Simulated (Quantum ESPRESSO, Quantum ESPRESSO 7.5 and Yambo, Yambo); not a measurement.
**Quasiparticle gap of Te2Mo (2H monolayer) in Yambo**

Wanted: ground state, empty states, screening and self-energy for Te2Mo (2H monolayer).

Program: Quantum ESPRESSO 7.5 and Yambo 5.3.0. Level of theory: PBE and many-body steps on it, plane waves. Results are calculated unless marked as measured.

**The experiments to reproduce.**

- Gap 1.352 ± 0.003 eV: free-particle direct gap at K; magneto-absorption of Rydberg excitons; 4 K; monolayer (exfoliated monolayer encapsulated in hBN; kappa assumed 4.4) (“Revealing exciton masses and dielectric properties of monolayer semiconductors with high magnetic fields”, 2019, pmc:6744484).

- Gap 1.175 eV: optical gap, A:1s exciton energy at zero field; optical transmission; 4 K; monolayer (exfoliated monolayer encapsulated in hBN) (“Revealing exciton masses and dielectric properties of monolayer semiconductors with high magnetic fields”, 2019, pmc:6744484).

- Gap 1.9 eV: quasiparticle gap from dI/dV spectrum; scanning tunneling spectroscopy; 9 K; monolayer (MBE-grown monolayer on HOPG, 1H domain) on HOPG (“Electronic Janus lattice and kagome-like bands in coloring-triangular MoTe2 monolayers”, 2023, pmc:10562484).

- Gap 1.1 eV: direct optical gap (A exciton) from PL; photoluminescence; 300 K; monolayer (exfoliated monolayer on 90 nm SiO2/Si) on SiO2/Si (“Direct versus indirect band gap emission and exciton-exciton annihilation in atomically thin molybdenum ditelluride (MoTe2)”, 2016, arxiv:1602.03071).

**1. The starting structure**

The cell holds 3 atoms: 1 Mo and 2 Te. Its edges and angles: a = 3.560 Å, b = 3.560 Å, c = 17.000 Å, α = 90.0°, β = 90.0°, γ = 120.0°. Vacuum lies along c.

The structure was relaxed with PBE. The runs that relaxed it are not among those shown. Spin-orbit coupling is left out unless a step names it.

**2. Ground state**

This step: Quantum ESPRESSO 7.5; DFT, PBE, plane waves, norm-conserving pseudopotentials.

The ground-state density comes first.

pw.in

```
&control
  calculation = 'scf'
  prefix = 'x'
  outdir = 'o'
  pseudo_dir = 'pseudo'
/
&system
  ibrav = 0
  nat = 3
  ntyp = 2
  ecutwfc = 88.0
  nbnd = 36
  force_symmorphic = .true.
/
&electrons
  conv_thr = 1e-10
  electron_maxstep = 80
  mixing_beta = 0.5
/
ATOMIC_SPECIES
  Mo 95.95 Mo.upf
  Te 127.6 Te.upf
CELL_PARAMETERS angstrom
  3.5604220229 -0.0000000002 0.0000000000
  -1.7802110113 3.0834159202 0.0000000000
  0.0000000000 0.0000000000 17.0000000000
ATOMIC_POSITIONS crystal
  Mo 0.3333333333 0.6666666667 0.5000000000
  Te 0.6666666667 0.3333333333 0.6064934468
  Te 0.6666666667 0.3333333333 0.3935065532
K_POINTS automatic
  12 12 1 0 0 0
```

Command:

```sh
> OMP_NUM_THREADS=1 mpirun -n 4 pw.x -nk 4 -in pw.in > pw.out
```

What it wrote:

```text
Program PWSCF v.7.5 starts

     This program is part of the open-source Quantum ESPRESSO suite
     for quantum simulation of materials; please cite
         "P. Giannozzi et al., J. Phys.:Condens. Matter 21 395502 (2009);
         "P. Giannozzi et al., J. Phys.:Condens. Matter 29 465901 (2017);
         "P. Giannozzi et al., J. Chem. Phys. 152 154105 (2020);
     in publications or presentations arising from this work. More details at
     Message from routine setup:
     using ibrav=0 with symmetry is DISCOURAGED, use correct ibrav instead

     G-vector sticks info

     bravais-lattice index     =            0
     lattice parameter (alat)  =       6.7282  a.u.
     unit-cell volume          =    1259.4447 (a.u.)^3
     number of atoms/cell      =            3
     number of atomic types    =            2
     number of electrons       =        62.00
     number of Kohn-Sham states=           36
     kinetic-energy cutoff     =      88.0000  Ry
     charge density cutoff     =     352.0000  Ry
     scf convergence threshold =      1.0E-10
     mixing beta               =       0.5000
     number of iterations used =            8  plain     mixing
     Exchange-correlation= PBE
                           (   1   4   3   4   0   0   0)

     celldm(1)=   6.728223  celldm(2)=   0.000000  celldm(3)=   0.000000
     celldm(4)=   0.000000  celldm(5)=   0.000000  celldm(6)=   0.000000

     crystal axes: (cart. coord. in units of alat)
               a(1) = (   1.000000  -0.000000   0.000000 )
               a(2) = (  -0.500000   0.866025   0.000000 )
               a(3) = (   0.000000   0.000000   4.774715 )

     reciprocal axes: (cart. coord. in units 2 pi/alat)
               b(1) = (  1.000000  0.577350 -0.000000 )
               b(2) = (  0.000000  1.154701 -0.000000 )
               b(3) = ( -0.000000 -0.000000  0.209437 )
     Pseudo is Norm-conserving + core correction, Zval = 14.0
     Generated using ONCVPSP code by D. R. Hamann
     Using radial grid of 1640 points,  6 beta functions with:
     Pseudo is Norm-conserving + core correction, Zval = 24.0
     Generated using ONCVPSP code by D. R. Hamann
     Using radial grid of 1294 points,  8 beta functions with:
     Mo               14.00    95.95000     Mo( 1.00)
     Te               24.00   127.60000     Te( 1.00)

     12 Sym. Ops. (no inversion) found

   Cartesian axes

     site n.     atom                  positions (alat units)
         1        Mo     tau(   1) = (  -0.0000000   0.5773503   2.3873574  )
         2        Te     tau(   2) = (   0.5000000   0.2886751   2.8958333  )
         3        Te     tau(   3) = (   0.5000000   0.2886751   1.8788816  )

     number of k points=    19
                       cart. coord. in units 2pi/alat
        k(    1) = (   0.0000000   0.0000000   0.0000000), wk =   0.0138889
        k(    2) = (   0.0000000   0.0962250   0.0000000), wk =   0.0833333
        k(    3) = (   0.0000000   0.1924501   0.0000000), wk =   0.0833333
        k(    4) = (   0.0000000   0.2886751   0.0000000), wk =   0.0833333
        k(    5) = (   0.0000000   0.3849002   0.0000000), wk =   0.0833333
        k(    6) = (   0.0000000   0.4811252   0.0000000), wk =   0.0833333
        k(    7) = (  -0.0000000  -0.5773503   0.0000000), wk =   0.0416667
        k(    8) = (   0.0833333   0.1443376   0.0000000), wk =   0.0833333
        k(    9) = (   0.0833333   0.2405626   0.0000000), wk =   0.1666667
        k(   10) = (   0.0833333   0.3367877   0.0000000), wk =   0.1666667
     [... 7 further rows ...]
        k(   18) = (   0.2500000   0.5292377   0.0000000), wk =   0.1666667
        k(   19) = (   0.3333333   0.5773503   0.0000000), wk =   0.0277778

     Dense  grid:   140345 G-vectors     FFT dimensions: (  45,  45, 192)

     Initial potential from superposition of free atoms

     starting charge      61.9982, renormalised to      62.0000
     Starting wfcs are   36 randomized atomic wfcs

     per-process dynamical memory:   144.2 Mb

     Self-consistent Calculation

     iteration #  1     ecut=    88.00 Ry     beta= 0.50

     Threshold (ethr) on eigenvalues was too large:
     Diagonalizing with lowered threshold

     total energy              =   -1262.54544280 Ry
     estimated scf accuracy    <       0.18696191 Ry

     iteration #  2     ecut=    88.00 Ry     beta= 0.50

     total energy              =   -1262.50536624 Ry
     estimated scf accuracy    <       0.53437874 Ry

     iteration #  3     ecut=    88.00 Ry     beta= 0.50

     total energy              =   -1262.59094976 Ry
     estimated scf accuracy    <       0.13032706 Ry

     iteration #  4     ecut=    88.00 Ry     beta= 0.50

     total energy              =   -1262.60238436 Ry
     estimated scf accuracy    <       0.00225035 Ry

     iteration #  5     ecut=    88.00 Ry     beta= 0.50

     total energy              =   -1262.60282274 Ry
     estimated scf accuracy    <       0.00057769 Ry

     iteration #  6     ecut=    88.00 Ry     beta= 0.50

     total energy              =   -1262.60283571 Ry
     estimated scf accuracy    <       0.00005510 Ry

     iteration #  7     ecut=    88.00 Ry     beta= 0.50

     total energy              =   -1262.60285076 Ry
     estimated scf accuracy    <       0.00001093 Ry

     iteration #  8     ecut=    88.00 Ry     beta= 0.50

     total energy              =   -1262.60285058 Ry
     estimated scf accuracy    <       0.00000181 Ry

     iteration #  9     ecut=    88.00 Ry     beta= 0.50

     total energy              =   -1262.60285124 Ry
     estimated scf accuracy    <       0.00000056 Ry

     iteration # 10     ecut=    88.00 Ry     beta= 0.50

     total energy              =   -1262.60285125 Ry
     estimated scf accuracy    <       0.00000009 Ry

     iteration # 11     ecut=    88.00 Ry     beta= 0.50

     total energy              =   -1262.60285127 Ry
     estimated scf accuracy    <          1.2E-09 Ry

     iteration # 12     ecut=    88.00 Ry     beta= 0.50

     total energy              =   -1262.60285127 Ry
     estimated scf accuracy    <          2.9E-10 Ry

     iteration # 13     ecut=    88.00 Ry     beta= 0.50

     End of self-consistent calculation

          k = 0.0000 0.0000 0.0000 ( 17477 PWs)   bands (ev):

  -156.5656-156.5656-106.6138-106.6138-106.6138-106.6138-106.5440-106.5440
   -58.1082 -33.9132 -33.9132 -33.9031 -33.9031 -33.8503 -33.8503 -33.8402
   -33.8402 -33.8281 -33.8198 -32.2483 -32.1233 -32.1233  -9.9051  -8.9848
    -2.2916   0.9034   0.9773   0.9773   1.7380   1.7380   2.1615   5.6279
     5.6279   5.8920   5.8920   6.7213

          k = 0.0000 0.0962 0.0000 ( 17489 PWs)   bands (ev):

  -156.5656-156.5656-106.6139-106.6139-106.6138-106.6138-106.5440-106.5440
   -58.1077 -33.9127 -33.9121 -33.9039 -33.9020 -33.8508 -33.8505 -33.8418
   -33.8404 -33.8276 -33.8192 -32.2442 -32.1316 -32.1249  -9.8124  -8.9201
    -2.1887   0.7195   0.7660   1.0537   1.6133   1.8242   2.1519   5.2433
     5.3552   5.6924   5.7087   6.8881

          k = 0.0000 0.1925 0.0000 ( 17487 PWs)   bands (ev):

  -156.5656-156.5656-106.6139-106.6139-106.6139-106.6139-106.5440-106.5440
   -58.1063 -33.9107 -33.9082 -33.9066 -33.8989 -33.8522 -33.8514 -33.8462
   -33.8406 -33.8260 -33.8175 -32.2332 -32.1541 -32.1290  -9.5434  -8.7328
    -1.9040   0.1988   0.3140   1.2697   1.3069   1.7838   2.0692   4.5420
     4.7506   5.2299   5.8856   7.2040

          k = 0.0000 0.2887 0.0000 ( 17539 PWs)   bands (ev):

     [... further k-points ...]

     highest occupied, lowest unoccupied level (ev):     2.6091    3.6787

!    total energy              =   -1262.60285127 Ry
     estimated scf accuracy    <          1.7E-12 Ry

     The total energy is the sum of the following terms:
     one-electron contribution =   -3694.92972197 Ry
     hartree contribution      =    1809.25373758 Ry
     xc contribution           =    -165.31563225 Ry
     ewald contribution        =     788.38876537 Ry

     convergence has been achieved in  13 iterations

     XML data file, charge density, pseudopotentials, collected wavefunctions

=------------------------------------------------------------------------------=
   JOB DONE.
=------------------------------------------------------------------------------=
```

It took 3.3 min on 4 MPI ranks of Intel Xeon Platinum 8259CL at 2.50GHz (Skylake/Cascade Lake), shared host; peak memory 0.95 GiB; 13 min of CPU time.

This step gave:

* total energy: -17178.5869 eV
* gap: 1.070 eV
* k of the valence top: 0.3333, 0.3333, 0
* k of the conduction bottom: 0.3333, 0.3333, 0
* least direct gap: 1.070 eV

The gap is direct, at (0.333, 0.333, 0.000).

**3. Bands along the symmetry lines**

Levels along a band path, at the cheap level, show where the edges lie and whether the meshes to come will hold them.

pw.in

```
&control
  calculation = 'bands'
  prefix = 'x'
  outdir = 'o'
  pseudo_dir = 'pseudo'
/
&system
  ibrav = 0
  nat = 3
  ntyp = 2
  ecutwfc = 88.0
  nbnd = 37
  force_symmorphic = .true.
/
&electrons
  conv_thr = 1e-9
  electron_maxstep = 80
  diago_full_acc = .true.
  diago_thr_init = 5e-6
/
ATOMIC_SPECIES
  Mo 95.95 Mo.upf
  Te 127.6 Te.upf
CELL_PARAMETERS angstrom
  3.5604220229 -0.0000000002 0.0000000000
  -1.7802110113 3.0834159202 0.0000000000
  0.0000000000 0.0000000000 17.0000000000
ATOMIC_POSITIONS crystal
  Mo 0.3333333333 0.6666666667 0.5000000000
  Te 0.6666666667 0.3333333333 0.6064934468
  Te 0.6666666667 0.3333333333 0.3935065532
K_POINTS crystal
  25
  0.00000000 0.00000000 0.00000000 1
  0.06250000 0.00000000 0.00000000 1
  0.12500000 0.00000000 0.00000000 1
  0.18750000 0.00000000 0.00000000 1
  0.25000000 0.00000000 0.00000000 1
  0.31250000 0.00000000 0.00000000 1
  0.37500000 0.00000000 0.00000000 1
  0.43750000 0.00000000 0.00000000 1
  0.50000000 0.00000000 0.00000000 1
  0.47916667 0.04166667 0.00000000 1
  0.45833333 0.08333333 0.00000000 1
  0.43750000 0.12500000 0.00000000 1
  0.41666666 0.16666666 0.00000000 1
  0.39583333 0.20833333 0.00000000 1
  0.37500000 0.25000000 0.00000000 1
  0.35416666 0.29166666 0.00000000 1
  0.33333333 0.33333333 0.00000000 1
  0.29166666 0.29166666 0.00000000 1
  0.25000000 0.25000000 0.00000000 1
  0.20833333 0.20833333 0.00000000 1
  0.16666666 0.16666666 0.00000000 1
  0.12500000 0.12500000 0.00000000 1
  0.08333333 0.08333333 0.00000000 1
  0.04166667 0.04166667 0.00000000 1
  0.00000000 0.00000000 0.00000000 1
```

What it wrote:

```text
[banner, memory and clock lines left out]
Program PWSCF v.7.5 starts

     Atomic positions and unit cell read from directory:
     o/x.save/

     Message from routine setup:
     using ibrav=0 with symmetry is DISCOURAGED, use correct ibrav instead

     G-vector sticks info

     bravais-lattice index     =            0
     lattice parameter (alat)  =       6.7282  a.u.
     unit-cell volume          =    1259.4447 (a.u.)^3
     number of atoms/cell      =            3
     number of atomic types    =            2
     number of electrons       =        62.00
     number of Kohn-Sham states=           37
     kinetic-energy cutoff     =      88.0000  Ry
     charge density cutoff     =     352.0000  Ry
     Exchange-correlation= PBE
                           (   1   4   3   4   0   0   0)

     celldm(1)=   6.728223  celldm(2)=   0.000000  celldm(3)=   0.000000
     celldm(4)=   0.000000  celldm(5)=   0.000000  celldm(6)=   0.000000

     crystal axes: (cart. coord. in units of alat)
               a(1) = (   1.000000  -0.000000   0.000000 )
               a(2) = (  -0.500000   0.866025   0.000000 )
               a(3) = (   0.000000   0.000000   4.774715 )

     reciprocal axes: (cart. coord. in units 2 pi/alat)
               b(1) = (  1.000000  0.577350 -0.000000 )
               b(2) = (  0.000000  1.154701 -0.000000 )
               b(3) = ( -0.000000 -0.000000  0.209437 )
     Pseudo is Norm-conserving + core correction, Zval = 14.0
     Generated using ONCVPSP code by D. R. Hamann
     Using radial grid of 1640 points,  6 beta functions with:
     Pseudo is Norm-conserving + core correction, Zval = 24.0
     Generated using ONCVPSP code by D. R. Hamann
     Using radial grid of 1294 points,  8 beta functions with:
     Mo               14.00    95.95000     Mo( 1.00)
     Te               24.00   127.60000     Te( 1.00)

     12 Sym. Ops. (no inversion) found

   Cartesian axes

     site n.     atom                  positions (alat units)
         1        Mo     tau(   1) = (  -0.0000000   0.5773503   2.3873574  )
         2        Te     tau(   2) = (   0.5000000   0.2886751   2.8958333  )
         3        Te     tau(   3) = (   0.5000000   0.2886751   1.8788816  )

     number of k points=    25
                       cart. coord. in units 2pi/alat
        k(    1) = (   0.0000000   0.0000000   0.0000000), wk =   0.0800000
        k(    2) = (   0.0625000   0.0360844   0.0000000), wk =   0.0800000
        k(    3) = (   0.1250000   0.0721688   0.0000000), wk =   0.0800000
[...]
[... 13 further rows ...]
        k(   24) = (   0.0416667   0.0721688   0.0000000), wk =   0.0800000
        k(   25) = (   0.0000000   0.0000000   0.0000000), wk =   0.0800000

     Dense  grid:   140345 G-vectors     FFT dimensions: (  45,  45, 192)

     The potential is recalculated from file :
     o/x.save/charge-density

     Starting wfcs are   36 randomized atomic wfcs +    1 random wfcs

     Band Structure Calculation

     End of band structure calculation

          k = 0.0000 0.0000 0.0000 ( 17477 PWs)   bands (ev):

  -156.5656-156.5656-106.6138-106.6138-106.6138-106.6138-106.5440-106.5440
   -58.1082 -33.9132 -33.9132 -33.9031 -33.9031 -33.8503 -33.8503 -33.8402
   -33.8402 -33.8281 -33.8198 -32.2483 -32.1233 -32.1233  -9.9051  -8.9848
    -2.2916   0.9034   0.9774   0.9774   1.7380   1.7380   2.1615   5.6279
     5.6279   5.8920   5.8920   6.7213   7.2546

          k = 0.0625 0.0361 0.0000 ( 17497 PWs)   bands (ev):

  -156.5656-156.5656-106.6139-106.6139-106.6139-106.6138-106.5440-106.5440
[...]
5.5565   5.6750   5.7761   6.8279   7.3212

          k = 0.1250 0.0722 0.0000 ( 17499 PWs)   bands (ev):

  -156.5656-156.5656-106.6139-106.6139-106.6139-106.6139-106.5440-106.5440
[...]
4.9486   5.4790   5.7926   7.0300   7.5125

[...]
k = 0.0417 0.0722 0.0000 ( 17494 PWs)   bands (ev):

  -156.5656-156.5656-106.6139-106.6139-106.6139-106.6138-106.5440-106.5440
[...]
5.4704   5.6897   5.7330   6.8556   7.3431

          k = 0.0000 0.0000 0.0000 ( 17477 PWs)   bands (ev):

  -156.5656-156.5656-106.6138-106.6138-106.6138-106.6138-106.5440-106.5440
[...]
-33.8402 -33.8281 -33.8198 -32.2483 -32.1233 -32.1233  -9.9051  -8.9848
    -2.2916   0.9034   0.9774   0.9774   1.7380   1.7380   2.1615   5.6279
     5.6279   5.8920   5.8920   6.7213   8.1544

     XML data file, pseudopotentials, collected wavefunctions
```

The job ended after 43 s (4 MPI ranks; peak memory 0.66 GiB; 2.8 min of CPU time).

Numbers from this step:

```
gap                        : 1.070 eV
k of the valence top       : 0.3333, 0.3333, 0
k of the conduction bottom : 0.3333, 0.3333, 0
least direct gap           : 1.070 eV
```

The gap is 1.070 eV, as in the run before at this level.

The electronic bands at the labelled points (eV, zero at the top of the highest filled band):

| point | band 28 | band 29 | band 30 | band 31 | band 32 | band 33 | band 34 | band 35 |
| --- | --- | --- | --- | --- | --- | --- | --- | --- |
| Γ | -1.63 | -0.87 | -0.87 | -0.45 | 3.02 | 3.02 | 3.28 | 3.28 |
| halfway | -1.66 | -1.15 | -1.02 | -0.76 | 1.49 | 2.12 | 2.19 | 3.44 |
| M | -2.26 | -1.62 | -0.73 | -0.33 | 1.38 | 1.71 | 3.25 | 3.61 |
| halfway | -2.64 | -2.08 | -1.61 | -0.19 | 1.35 | 1.97 | 2.41 | 3.61 |
| K | -2.91 | -2.90 | -1.73 | 0.00 | 1.07 | 1.87 | 2.48 | 3.97 |
| halfway | -2.44 | -1.46 | -0.83 | -0.57 | 1.30 | 1.80 | 1.94 | 3.39 |
| Γ | -1.63 | -0.87 | -0.87 | -0.45 | 3.02 | 3.02 | 3.28 | 3.28 |

[end of part 1 of 3]

[Paths, hosts, dates, memory and timing lines, banners, echoed tables and standing remarks are left out of the program output.]

[Logs are printed without paths, hosts, clocks, repeated set-up lines and the standing remarks that a program may print on its own settings, such as how far it seeks lower states.]

[Runs of the session that timed out or met a known fault of the program may be left out.]

[Hosts, paths, dates, database ids (printed as entryN), source tags and the programs' standing remarks are cut or masked in the printed files.]
